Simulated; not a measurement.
# Optical spectrum of SnS2 (model structure), level by level

Aim: to see which settings the spectrum of SnS2 (model structure) depends on, and what each costs. The cell was made here by substitution or stacking, whether or not such a phase is known.

Calculated with an electronic-structure code; DFT, PBE, plane-wave PAW, default files, scalar-relativistic, independent-particle optical response without local fields.

This is a report of a sequence of runs, with most program output left out.

**1. The structure**

The cell holds 3 atoms: 1 Sn and 2 S. Cell: a = 3.668 Å, b = 3.668 Å, c = 29.711 Å, α = 90.0°, β = 90.0°, γ = 90.0°. All Ge replaced by Sn in a single layer of GeS2. Vacuum lies along c. The height across the vacuum is the one that the program set for its solve, not the one typed.

**2. Relaxation**

The structure was built or cut out here, so it is relaxed before any spectrum is computed.

This step: DFT, PBE, plane-wave PAW, default files, scalar-relativistic, relaxation.

The input, input.yaml:

```yaml
crystal:
  lattice:
    - [3.66805766, 0.0, 0.0]
    - [0.0, 3.66805766, 0.0]
    - [0.0, 0.0, 18.80997154]
  atoms:
    - { symbol: Sn, position: [0.0, 0.5, 0.5] }
    - { symbol: S, position: [0.0, 0.0, 0.57856416] }
    - { symbol: S, position: [0.5, 0.5, 0.42143584] }
  periodic: [true, true, false]
kpoints:
  mp_grid: { grid: [6, 6, 1] }
scf:
  occupations: { method: fermi_dirac, width: 0.05 }
hamiltonian:
  xc: pbe
  pseudopotentials: { kind: paw }
output:
  forces: true
  stress: true
relax:
  f_tol: 0.02
  max_steps: 50
  cell: {}
```

The run is started by

```sh
$ dft run input.yaml --threads 4 --pin off --max-ram 8192MiB --backend cpu --events-out ev --progress --plain --runs-dir out
```

Elapsed: 6.7 s, on 4 threads of Arm Neoverse V2, shared host; peak memory 0.58 GiB; 25 s of CPU time.

With the open boundary the program solves in a cell lengthened to 29.7 Å along the normal; volumes below are of that cell.

Relaxation path:

| step | energy less that of the first step (eV) | largest force component (eV/Å) | volume (Å³) |
| --- | --- | --- | --- |
| 1 | 0.0000 | 1.2809 | 399.75 |
| 2 | -0.1517 | 0.2414 | 411.08 |
| 3 | -0.1694 | 0.0299 | 421.25 |
| 4 | -0.1707 | 0.0049 | 425.47 |
| 5* | -0.1719 | 0.0038 | 425.47 |

Relaxation steps marked * repeat the geometry before them on a plane-wave basis chosen anew for their cell, so energy and pressure can jump there.

The run keeps the 8 symmetry operations that it works with, so distortions that break them were not tested.

| cell as run | before | after | change |
| --- | --- | --- | --- |
| a (Å) | 3.668 | 3.784 | +3.2 % |
| b (Å) | 3.668 | 3.784 | +3.2 % |

The atoms that moved most (Å, along periodic axes as changes of fractional coordinates times the final cell, across vacuum about the mean position):

| atom | dx | dy | dz | length |
| --- | --- | --- | --- | --- |
| S2 | 0.000 | 0.000 | 0.061 | 0.061 |
| S3 | 0.000 | 0.000 | -0.061 | 0.061 |

The relaxed structure:

```xyz
3
Lattice="3.7842 0.0000 0.0000 0.0000 3.7842 0.0000 0.0000 0.0000 29.7112" Properties=species:S:1:pos:R:3
Sn    0.0000    1.8921    9.4050
S     0.0000    0.0000   10.9436
S     1.8921    1.8921    7.8664
```

The relaxation ends with a largest force component of 0.0038 eV/Å.

**3. Spectrum**

With the density converged, the vertical transitions are summed over the zone.

This step: DFT, PBE, plane-wave PAW, default files, scalar-relativistic, independent-particle optical response without local fields.

The input, input.yaml:

```yaml
crystal:
  lattice:
    - [3.7841893865, 0.0, 0.0]
    - [0.0, 3.7841893865, 0.0]
    - [0.0, 0.0, 18.08]
  atoms:
    - { symbol: Sn, position: [0.0, 0.5, 0.5] }
    - { symbol: S, position: [0.0, 0.0, 0.5850997521] }
    - { symbol: S, position: [0.5, 0.5, 0.4149002479] }
kpoints:
  mp_grid: { grid: [6, 6, 1] }
scf:
  occupations: { method: fixed }
hamiltonian:
  xc: pbe
  pseudopotentials: { kind: paw }
output:
  optics:
    e_range: [0, 15]
    de: 0.05
    sigma: 0.1
    nscf_kmesh: { grid: [16, 16, 1] }
    bands: { spectra_wanted_up_to: 15 }
```

It took 37 s on 4 threads; peak memory 1.1 GiB; 2.4 min of CPU time.

Read-outs, printed or worked out from the files:

| Item | Value |
| --- | --- |
| static polarisability along x | 2.514 Å |
| onset (0.5 % absorbance, or the direct gap if higher) | 1.705 eV |
| strongest absorbance peak | 4.907 eV |
| peak absorbance | 17.82 % |
| least direct gap on the mesh | 1.700 eV |
| bands summed | 61 |
| spectra valid up to | 19.95 eV |
| program's estimate of the k-sum error in Im epsilon | 0.09 % |
| electrons in the f-sum | 15.98 |

The absorbance of the free sheet, E ∥ x or y has structure finer than the step of the table below, so its rows give means over 0.5 eV, whole bins alone (the curve runs from 0 to 15 eV). Peaks (eV: height): 4.05: 16.1, 4.90: 17.8, 5.60: 12.5, 6.60: 14.0, 7.95: 14.5, 9.20: 11.8, 10.90: 10.5.

Absorbance of the free sheet, E ∥ x or y against photon energy; means over each step:

| photon energy (eV) | absorbance of the free sheet, E ∥ x or y (%) |
| --- | --- |
| 1.0 | 0 |
| 1.5 | 0.116 |
| 2.0 | 1.25 |
| 2.5 | 0.411 |
| 3.0 | 0.674 |
| 3.5 | 1.34 |
| 4.0 | 12.3 |
| 4.5 | 7.36 |
| 5.0 | 13.4 |
| 5.5 | 11.3 |
| 6.0 | 5.89 |
| 6.5 | 11.2 |
| 7.0 | 10.1 |
| 7.5 | 11.2 |
| 8.0 | 12.9 |
| 8.5 | 8.90 |
| 9.0 | 9.44 |
| 9.5 | 7.86 |
| 10.0 | 5.99 |
| 10.5 | 6.73 |
| 11.0 | 9.32 |
| 11.5 | 6.06 |
| 12.0 | 3.88 |
| 12.5 | 2.98 |
| 13.0 | 2.94 |
| 13.5 | 3.05 |
| 14.0 | 3.03 |
| 14.5 | 2.69 |

**4. Sum at the mesh points, 15×15×1**

Without k·p interpolation the sum runs over the mesh points alone, as most programs do it; it is cheaper and noisier.

input.yaml: that of step 3 with these lines changed.

```diff
@@ -21,3 +21,4 @@
     sigma: 0.1
-    nscf_kmesh: { grid: [16, 16, 1] }
+    nscf_kmesh: { grid: [15, 15, 1] }
+    kdotp_interpolation: "off"
     bands: { spectra_wanted_up_to: 15 }
```

Run time: 20 s. Hardware: 4 threads; peak memory 0.78 GiB.

The sum runs over mesh points 0.11 Å⁻¹ apart with no interpolation, so peaks are partly noise of the mesh and static values carry its error.

The absorbance of the free sheet has structure finer than the step of the table below, so its rows give means over 0.5 eV, whole bins alone (the curve runs from 0 to 15 eV). Peaks (eV: height): base run 4.05: 16.1, 4.90: 17.8, 5.60: 12.5, 6.60: 14.0, 7.95: 14.5, 9.20: 11.8, 10.90: 10.5; sum at the mesh points, 15×15×1 4.05: 16.6, 4.35: 14.6, 4.95: 16.4, 6.55: 13.6, 7.65: 13.1, 8.00: 14.6, 9.15: 13.6.

The runs together. The absorbance of the free sheet by photon energy; means over each step:

| photon energy (eV) | base run (%) | sum at the mesh points, 15×15×1 (%) |
| --- | --- | --- |
| 1.0 | 0 | 0 |
| 1.5 | 0.116 | 0.131 |
| 2.0 | 1.25 | 1.24 |
| 2.5 | 0.411 | 0.378 |
| 3.0 | 0.674 | 0.695 |
| 3.5 | 1.34 | 1.55 |
| 4.0 | 12.3 | 11.2 |
| 4.5 | 7.36 | 8.06 |
| 5.0 | 13.4 | 13.9 |
| 5.5 | 11.3 | 11.0 |
| 6.0 | 5.89 | 6.01 |
| 6.5 | 11.2 | 10.9 |
| 7.0 | 10.1 | 10.3 |
| 7.5 | 11.2 | 11.3 |
| 8.0 | 12.9 | 12.6 |
| 8.5 | 8.90 | 9.04 |
| 9.0 | 9.44 | 9.49 |
| 9.5 | 7.86 | 7.82 |
| 10.0 | 5.99 | 5.81 |
| 10.5 | 6.73 | 6.98 |
| 11.0 | 9.32 | 9.00 |
| 11.5 | 6.06 | 6.31 |
| 12.0 | 3.88 | 3.77 |
| 12.5 | 2.98 | 3.02 |
| 13.0 | 2.94 | 2.92 |
| 13.5 | 3.05 | 3.04 |
| 14.0 | 3.03 | 3.01 |
| 14.5 | 2.69 | 2.71 |

The static polarisability stays at 2.51 Å and the least direct gap stays at 1.70 eV, in 55 % of the base run's time.

**5. Norm-conserving files**

Norm-conserving potentials need a higher cutoff and treat the core region otherwise than PAW, so they check the potentials.

This step: DFT, PBE, plane waves, norm-conserving files, scalar-relativistic, independent-particle optical response without local fields.

input.yaml, the sections that differ from step 4:

```yaml
hamiltonian:
  xc: pbe
  pseudopotentials: { kind: nc }
output:
  optics:
    e_range: [0, 15]
    de: 0.05
    sigma: 0.1
    nscf_kmesh: { grid: [16, 16, 1] }
    bands: { spectra_wanted_up_to: 15 }
# crystal, kpoints, scf: as in step 4
```

Wall time 2.3 min (4 threads); peak memory 2.7 GiB; 8.9 min of CPU time.

Read-outs, printed or worked out from the files:

```
static polarisability along x                         : 2.517 Å
onset (0.5 % absorbance, or the direct gap if higher) : 1.700 eV
strongest absorbance peak                             : 4.906 eV
peak absorbance                                       : 17.81 %
least direct gap on the mesh                          : 1.695 eV
bands summed                                          : 62
spectra valid up to                                   : 20.32 eV
electrons in the f-sum                                : 16.11
```

The absorbance of the free sheet has structure finer than the step of the table below, so its rows give means over 0.5 eV, whole bins alone (the curve runs from 0 to 15 eV). Peaks (eV: height): base run 4.05: 16.1, 4.90: 17.8, 5.60: 12.5, 6.60: 14.0, 7.95: 14.5, 9.20: 11.8, 10.90: 10.5; norm-conserving files 4.05: 16.1, 4.90: 17.8, 5.60: 12.5, 6.60: 14.0, 8.00: 14.5, 9.20: 11.8, 10.90: 10.5.

The runs together. Table of absorbance of the free sheet by photon energy; means over each step:

| photon energy (eV) | base run (%) | norm-conserving files (%) |
| --- | --- | --- |
| 1.0 | 0 | 0 |
| 1.5 | 0.116 | 0.122 |
| 2.0 | 1.25 | 1.23 |
| 2.5 | 0.411 | 0.401 |
| 3.0 | 0.674 | 0.671 |
| 3.5 | 1.34 | 1.32 |
| 4.0 | 12.3 | 12.3 |
| 4.5 | 7.36 | 7.40 |
| 5.0 | 13.4 | 13.4 |
| 5.5 | 11.3 | 11.3 |
| 6.0 | 5.89 | 5.86 |
| 6.5 | 11.2 | 11.1 |
| 7.0 | 10.1 | 10.1 |
| 7.5 | 11.2 | 11.2 |
| 8.0 | 12.9 | 13.0 |
| 8.5 | 8.90 | 8.89 |
| 9.0 | 9.44 | 9.43 |
| 9.5 | 7.86 | 7.93 |
| 10.0 | 5.99 | 6.02 |
| 10.5 | 6.73 | 6.76 |
| 11.0 | 9.32 | 9.37 |
| 11.5 | 6.06 | 6.12 |
| 12.0 | 3.88 | 3.92 |
| 12.5 | 2.98 | 3.02 |
| 13.0 | 2.94 | 2.95 |
| 13.5 | 3.05 | 3.09 |
| 14.0 | 3.03 | 3.08 |
| 14.5 | 2.69 | 2.72 |

The static polarisability hardly moves (2.514 to 2.517 Å), the least direct gap goes from 1.70 to 1.69 eV, the onset stays at 1.70 eV and the strongest peak stays at 4.91 eV, at 3.7 times the base run's time.

**6. The ladder**

Times are for 4 threads of Arm Neoverse V2, shared host. Results by setting:

| no. | run | static polarisability along x (Å) | least direct gap on the mesh (eV) | time | memory (GiB) |
| --- | --- | --- | --- | --- | --- |
| 1 | spectrum | 2.514 | 1.700 | 37 s | 1.1 |
| 2 | sum at the mesh points, 15×15×1 (k not converged) | 2.514 | 1.700 | 20 s | 0.78 |
| 3 | norm-conserving files | 2.517 | 1.695 | 2.3 min | 2.7 |

**7. Results**

| Quantity | Value |
| --- | --- |
| static polarisability along x | 2.51 Å |
| onset (0.5 % absorbance, or the direct gap if higher) | 1.70 eV |
| strongest absorbance peak | 4.91 eV |
| peak absorbance | 17.8 % |

The static polarisability changes by under 1 % in “norm-conserving files” and “sum at the mesh points, 15×15×1”. In the base run the highest peak of the absorbance is 17.8 % of normally incident light, at 4.91 eV (E ∥ x, up to 15 eV). Excitons and phonon-assisted transitions are missing, and so are local fields; PBE gaps are as a rule too small, which pulls the onset down and the polarisability up. In the base run ε includes the program's bounded estimate of what the bands above those summed add. Spin-orbit coupling is left out although heavy atoms are present. In the base run the cell is 18.1 Å high, and the in-plane polarisability is (ε − 1) times that height over 4π; a run in another cell uses its own height.

[Logs are printed without paths, hosts, clocks, repeated set-up lines and the standing remarks that a program may print on its own settings, such as how far it seeks lower states.]

[Hosts, paths, dates, database ids (printed as entryN), source tags and the programs' standing remarks are cut or masked in the printed files.]
